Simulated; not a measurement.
# SiC (P6_3mc): V_C (site 1), q = +1, part 2 of 2

How does the lattice of SiC (P6_3mc) respond to V_C (site 1) at charge +1, and which states lie at the filling edge? The model is a cell of 108 host atoms with 1 C taken out.

Plane-wave PAW DFT, r2SCAN; relaxation and single points of a defect supercell at fixed charge in a uniform background.

So far: Starting point; Relaxing the atoms, r2SCAN.

## (3) Single point on the relaxed structure

Level of this step: plane-wave PAW DFT, r2SCAN; single point of a charged defect supercell on the structure relaxed with r2SCAN; PAW set soft_1.

The relaxed structure is kept and the sampling changed to a 2×2×2 shifted mesh. This run also reports how far each state near the gap is spread, and the spin density at the nuclei.

The sampling is now a 2×2×2 shifted mesh.

Contents of qp1_M1.point/input.yaml:

```yaml
crystal:
  checkpoint: "../qp1_M1.relax.run"
  host: checkpoint
total_charge: 1
basis:
  ecutwfc: 500
  xc_grid: 2
hamiltonian:
  xc: r2scan
  pseudopotentials: { kind: paw, paw: { folder: soft_1 } }
kpoints:
  mp_grid: { grid: [2, 2, 2], shift: [0.5, 0.5, 0.5] }
magnetization:
  spin_polarized: true
  initial_magnetization: 1
  spin_locking: { lock_magnetization: hard }
scf:
  occupations: { method: fermi_dirac, width: 0.01 }
  max_iter: 80
output:
  forces: true
  eigenvalues: true
  charged_corrections:
    epsilon: [7.09, 7.09, 7.35]
    static_epsilon: [10.43, 10.43, 10.95]
    defect_position: [0.555556, 0.444444, 0.541528]
  eigenstates: { localisation: true }
  populations: true
  efg: {}
checkpoint:
  read: "../qp1_M1.relax.run"
  write: "../qp1_M1.point.run"
  compress: false
  write_wavefunctions: false
  write_every: 100000
```

Launch:

```console
$ dft run input.yaml --threads 4 --pin off --max-ram 15073MiB --backend cpu --events-out ev --progress --plain --runs-dir out
```

Numbers of over 12 decimals in the logs are rounded to 6 here.

The program printed:

```text
[...]
crystal.checkpoint: the structure is that of <dir>, a `relax` run, at its step 8: its result, under r2scan at a charge of 1 e; 107 atoms read, 0 with a starting moment; crystal.structure_sha256 for this input is
[...]
Crystal: 107 atoms, lattice volume = 1167.076 Å³
Basis set: ecut = 500 eV, 29623 PW (Γ), exchange–correlation on 144×144×240 points (8 copies of the dense FFT grid, shifted against one another)
Bands: 321, of which v1, the nominal top of the filled ones, is band 214 counted from 1 (213 counted from 0)
Symmetry: 1 space group operations
[...]
k-points: 4 of 8 (time reversal used)
[...]
Stability of the state it starts from, as read at its close in the collinear treatment: not read, because the mixer in use, unlike msr1, does not test its closes by its own steps (another_mixer); its run was given moments
Starting moments: Σ|m| = 1 μB on 107 of 107 sites; this step starts from the density that it was given
[...]
SCF iter  16: F=-47884.118883 eV  HF=-47884.118883 eV  |F-HF|=1.22e-9  |Δ(HF+E_count)|=   7.73e-9  Δρ=2.97e-7 (↑2.91e-7 ↓2.97e-7)  dr2=3.91e-9  dr2_τ=1.35e-11  dr2_m=1.76e-10  M=1.000 μB ∫|m|=1.114 μB  ethr=3.72e-12  ⟨swp⟩=4.0  Hψ=5837  notcnv=0
SCF 1 converged in 16 iterations: F = -47884.118883 eV  dr2 = 3.91e-9
[...]
this state was not tested for a lower state beside it, because the mixer in use, unlike msr1, does not test its closes by its own steps (another_mixer; see scf.mixing.algorithm and scf.lower_state_search)
SCF converged after 16 iterations
Magnetization: 1.0000 μB (214.0000 up, 213.0000 down)
Absolute magnetization: 1.1177 μB (∫|ρ↑−ρ↓|, with the PAW one-centre terms)
[...]
Per-site moments (μB) at R_I (Å): [(8.364436439042705e-5, 0.786845), (0.000345598, 0.786904), (0.00119528, 0.786326), [... 104 left out ...]
Free energy (F): -47884.118883 eV
[...]
Internal energy: -47884.118875 eV  (E = F + TS)
E sigma→0 (E₀):  -47884.118879 eV
Entropy (-TS):   -0.000009 eV (-0.000 meV/atom)
Fermi energy:    10.655964 (↑ 10.661496, ↓ 9.734486) eV
[...]
--- Forces (eV/Å), atoms counted from 1 ---
  atom   1  Si     0.06163088    -0.00980004     0.05070816
  atom   2  Si     0.00498586    -0.02499572    -0.02386907
  [... 42 atoms left out ...]
  atom  45  C      0.01276034    -0.07753249     0.16949011
  [... 1 atom left out ...]
  atom  47  C     -0.05856148    -0.03576788     0.00635977
  [... 3 atoms left out ...]
  atom  51  Si    -0.39056943    -0.23006900     0.10034348
  [... 1 atom left out ...]
  atom  53  Si    -0.23406875     0.39066410     0.07276505
  [... 3 atoms left out ...]
  atom  57  C     -0.10062112     0.12749453     0.20407447
  [... 30 atoms left out ...]
  atom  88  Si     0.12381895     0.24477077    -0.31256450
  [... 2 atoms left out ...]
  atom  91  C      0.16339506    -0.16611942    -0.15694524
  atom  92  C      0.04351150     0.06411518    -0.04654852
  [... 1 atom left out ...]
  atom  94  C      0.10699163    -0.01325174    -0.00551931
  [... 5 atoms left out ...]
  atom 100  Si    -0.17901900    -0.13172534    -0.52960654
  [... 7 atoms left out ...]
  max |Σ_I F_I| component: 8.85e-2 eV/Å
--- PAW observables at the nuclei: V_zz in 10²¹ V/m², potentials from the cell's mean, atoms counted from 1 ---
  [... 88 lines on atoms farther from the defect left out ...]
  atom  45  C  V_zz =    +0.503962   η = 0.5046   by run symmetry: allowed
            electrostatic potential = -417.376741 V   contact ρ = 865.706033 e/Å³   contact ρ_s (e/Å³): all electrons +0.095736, valence +0.104868
  [... 2 lines on atoms farther from the defect left out ...]
  atom  47  C  V_zz =    +0.883203   η = 0.3184   by run symmetry: allowed
[...]
atom  51  Si V_zz =    +6.090530   η = 0.0725   by run symmetry: allowed
[...]
atom  53  Si V_zz =    +4.966167   η = 0.1978   by run symmetry: allowed
[...]
atom  57  C  V_zz =    +0.551853   η = 0.5882   by run symmetry: allowed
[...]
atom  88  Si V_zz =    +6.038264   η = 0.0955   by run symmetry: allowed
[...]
atom  91  C  V_zz =    +0.674378   η = 0.1980   by run symmetry: allowed
[...]
atom  92  C  V_zz =    +0.777447   η = 0.3214   by run symmetry: allowed
[...]
atom  94  C  V_zz =    +0.622198   η = 0.4645   by run symmetry: allowed
[...]
atom 100  Si V_zz =    +4.632771   η = 0.2616   by run symmetry: allowed
[...]
F Makov-Payne    = n/a  (the rows are of the electrons' constant alone; dft place-levels tells what screens the charge)
[...]
--- Band table (eV; the first three rows and the last of 8) ---
[...]
[... further k-points left out ...]
--- Löwdin populations: 107 sites ---
  site symbol       q [e]    m [muB]
     0     Si      2.9545     0.0003
     1     Si      2.9561     0.0019
  [... 42 atoms left out ...]
    44      C      4.9192     0.0143
  [... 1 atom left out ...]
    46      C      4.9172     0.0013
  [... 3 atoms left out ...]
    50     Si      3.1856     0.1579
  [... 1 atom left out ...]
    52     Si      3.2147     0.2267
  [... 3 atoms left out ...]
    56      C      4.9177     0.0115
  [... 30 atoms left out ...]
    87     Si      3.1841     0.0969
  [... 2 atoms left out ...]
    90      C      4.9276     0.0059
    91      C      4.9177     0.0022
  [... 1 atom left out ...]
    93      C      4.9195     0.0126
  [... 5 atoms left out ...]
    99     Si      3.2224     0.2507
  [... 7 atoms left out ...]
  spilling = 0.009981 (of n_electrons = 427.000000)
```

It took 9.2 min on 4 threads of Arm Neoverse V2, shared host; peak memory 9.4 GiB.

The column dr2 measures how far the density is from self-consistency, as an energy; F and HF (Harris–Foulkes) agree once it is small.

Under r2SCAN at a 2×2×2 shifted mesh the largest force component on this structure is 0.53 eV/Å, so it isn't at rest in these settings.

States next to the filling edge at the first k-point, on the run's own zero (eigenstates.tsv). The participation number counts the atoms that a state is spread over, of 107; bands count from 0.

```csv
spin,band,energy (eV),occupation,participation,largest share on,share
down,207,8.051,1.00,67.7,C48,0.03
down,208,8.146,1.00,64.0,C22,0.03
down,209,8.225,1.00,74.9,C105,0.03
down,210,8.289,1.00,71.0,C81,0.03
down,211,8.357,1.00,64.3,C71,0.03
down,212,8.476,1.00,70.1,C36,0.03
down,213,10.746,0.00,10.7,Si53,0.20
down,214,11.135,0.00,15.5,Si88,0.15
down,215,11.223,0.00,13.2,Si51,0.21
down,216,11.713,0.00,98.8,Si51,0.02
down,217,11.734,0.00,94.2,Si88,0.02
up,208,8.111,1.00,66.9,C58,0.03
up,209,8.208,1.00,73.8,C105,0.03
up,210,8.281,1.00,69.1,C24,0.03
up,211,8.349,1.00,63.2,C71,0.03
up,212,8.467,1.00,69.1,C36,0.03
up,213,10.018,1.00,9.2,Si100,0.22
up,214,10.753,0.00,11.2,Si88,0.20
up,215,10.892,0.00,14.9,Si53,0.13
up,216,11.673,0.00,97.8,Si51,0.02
up,217,11.706,0.00,98.6,Si53,0.02
up,218,11.921,0.00,96.2,Si4,0.02
```

Under r2SCAN at the first k-point of a 2×2×2 shifted mesh, the highest filled state is spin up, spread over 9 of 107 atoms, and the lowest empty one, 0.73 eV above it, is spin down, spread over 11 of 107 atoms.

Löwdin populations of the atoms near the centre, and their excess over far atoms of the same element, which can also hold differences between inequivalent host sites (the log counts sites from 0):

```csv
atom,distance from the centre (Å),electrons,excess
Si88,1.98,3.184,0.219
Si51,1.98,3.186,0.221
Si53,2.00,3.215,0.250
Si100,2.01,3.222,0.257
C92,3.10,4.918,-0.025
C47,3.10,4.917,-0.026
C57,3.11,4.918,-0.025
C94,3.11,4.919,-0.024
```

The largest moments in the atoms' spheres: Si100 0.05, Si53 0.05, Si51 0.03, Si88 0.02, C23 0.01, C45 0.01 μB.

Contact couplings A = (2/3) μ0 ge μB gN μN ρs / (2S h), for each element's most abundant magnetic isotope:

```csv
atom,isotope,distance from the centre (Å),contact spin density (e/Å³),A (MHz)
Si100,29Si,2.01,1.96,-257.7
Si53,29Si,2.00,1.72,-226.9
Si51,29Si,1.98,1.13,-148.9
Si88,29Si,1.98,0.924,-121.7
Si5,29Si,4.82,0.414,-54.6
Si17,29Si,4.81,0.262,-34.5
C11,13C,3.16,0.193,32.1
C106,13C,3.17,0.183,30.5
Si76,29Si,4.81,0.229,-30.2
C23,13C,3.13,0.135,22.6
```

From the caveats of place-levels on the r2SCAN run of this state at a 2×2×2 shifted mesh, each cut to its opening words:

- charge +1 (1 μB): it parts from the run at its places by a charge that spreads by about 1.5 Å along one vector (1.4 Å or more is wide), by its potential at epsilon [7.09, 7.09, [...]
- charge +1 (1 μB): the host's ions (past the first shell or, of a walk that freed a part, those that it held) aren't shown at rest: they stand up to 0.042 Å off their sites, 0.42 [...]
- charge +1 (1 μB): flagged: stability check not made

## (4) Results

* charge: +1
* total moment: 1.00 μB, locked in the input
* energy gained in the first finished relaxation of this state as set up: 3.43 eV, from the randomly displaced start
* largest displacement from the ideal sites: 0.11 Å
* atoms nearest to the centre: Si 1.98, Si 1.98, Si 2.00, Si 2.01, C 3.10, C 3.10, C 3.11, C 3.11, C 3.12, C 3.12, C 3.12, C 3.12, C 3.13, C 3.14 Å
* correction by place-levels, image charge and alignment (r2SCAN): 0.06 eV
* highest filled state at the first k-point: spin up, spread over 9 of 107 atoms
* lowest empty state at the first k-point: 0.73 eV above it, spin down, spread over 11 of 107 atoms

At charge +1 the cell relaxes by 3.43 eV from its start (a figure that depends in part on that start) in its first finished relaxation; after the last one (r2SCAN) atoms stand up to 0.11 Å from the ideal sites; at the first k-point the highest filled state is spread over 9 of 107 atoms and the lowest empty one lies 0.73 eV above it. place-levels (r2SCAN) holds charge +1 at 1 μB, and puts (+2/+1) at 1.30 eV and (+1/0) at 1.44 eV above the valence top, with a gap of 2.37 eV. The energy fell by 3.433 eV from the randomly displaced start; against the sites as typed, Si100 ends farthest off, by 0.11 Å, once the mean shift is taken out. Against a neutral run at the same places, place-levels reads the difference in charge as wide (1.54 Å where it is widest against the cell, wide from 1.41 Å); the carrier so read can be that of either run. What this leaves open: r2SCAN makes the gap too small and tends to spread out bound carriers; force components of up to 0.53 eV/Å remain in a run at the final settings.

[Logs are printed without paths, hosts, clocks, repeated set-up lines and the standing remarks that a program may print on its own settings, such as how far it seeks lower states.]

[Hosts, paths, dates, database ids (printed as entryN), source tags and the programs' standing remarks are cut or masked in the printed files.]

[A defect's name tells the site on which it was built; relaxed atoms can leave that site.]

[For some hosts the program warned that the k-mesh of the response run may be too coarse for force constants and the static dielectric constant; such warnings are not shown here.]
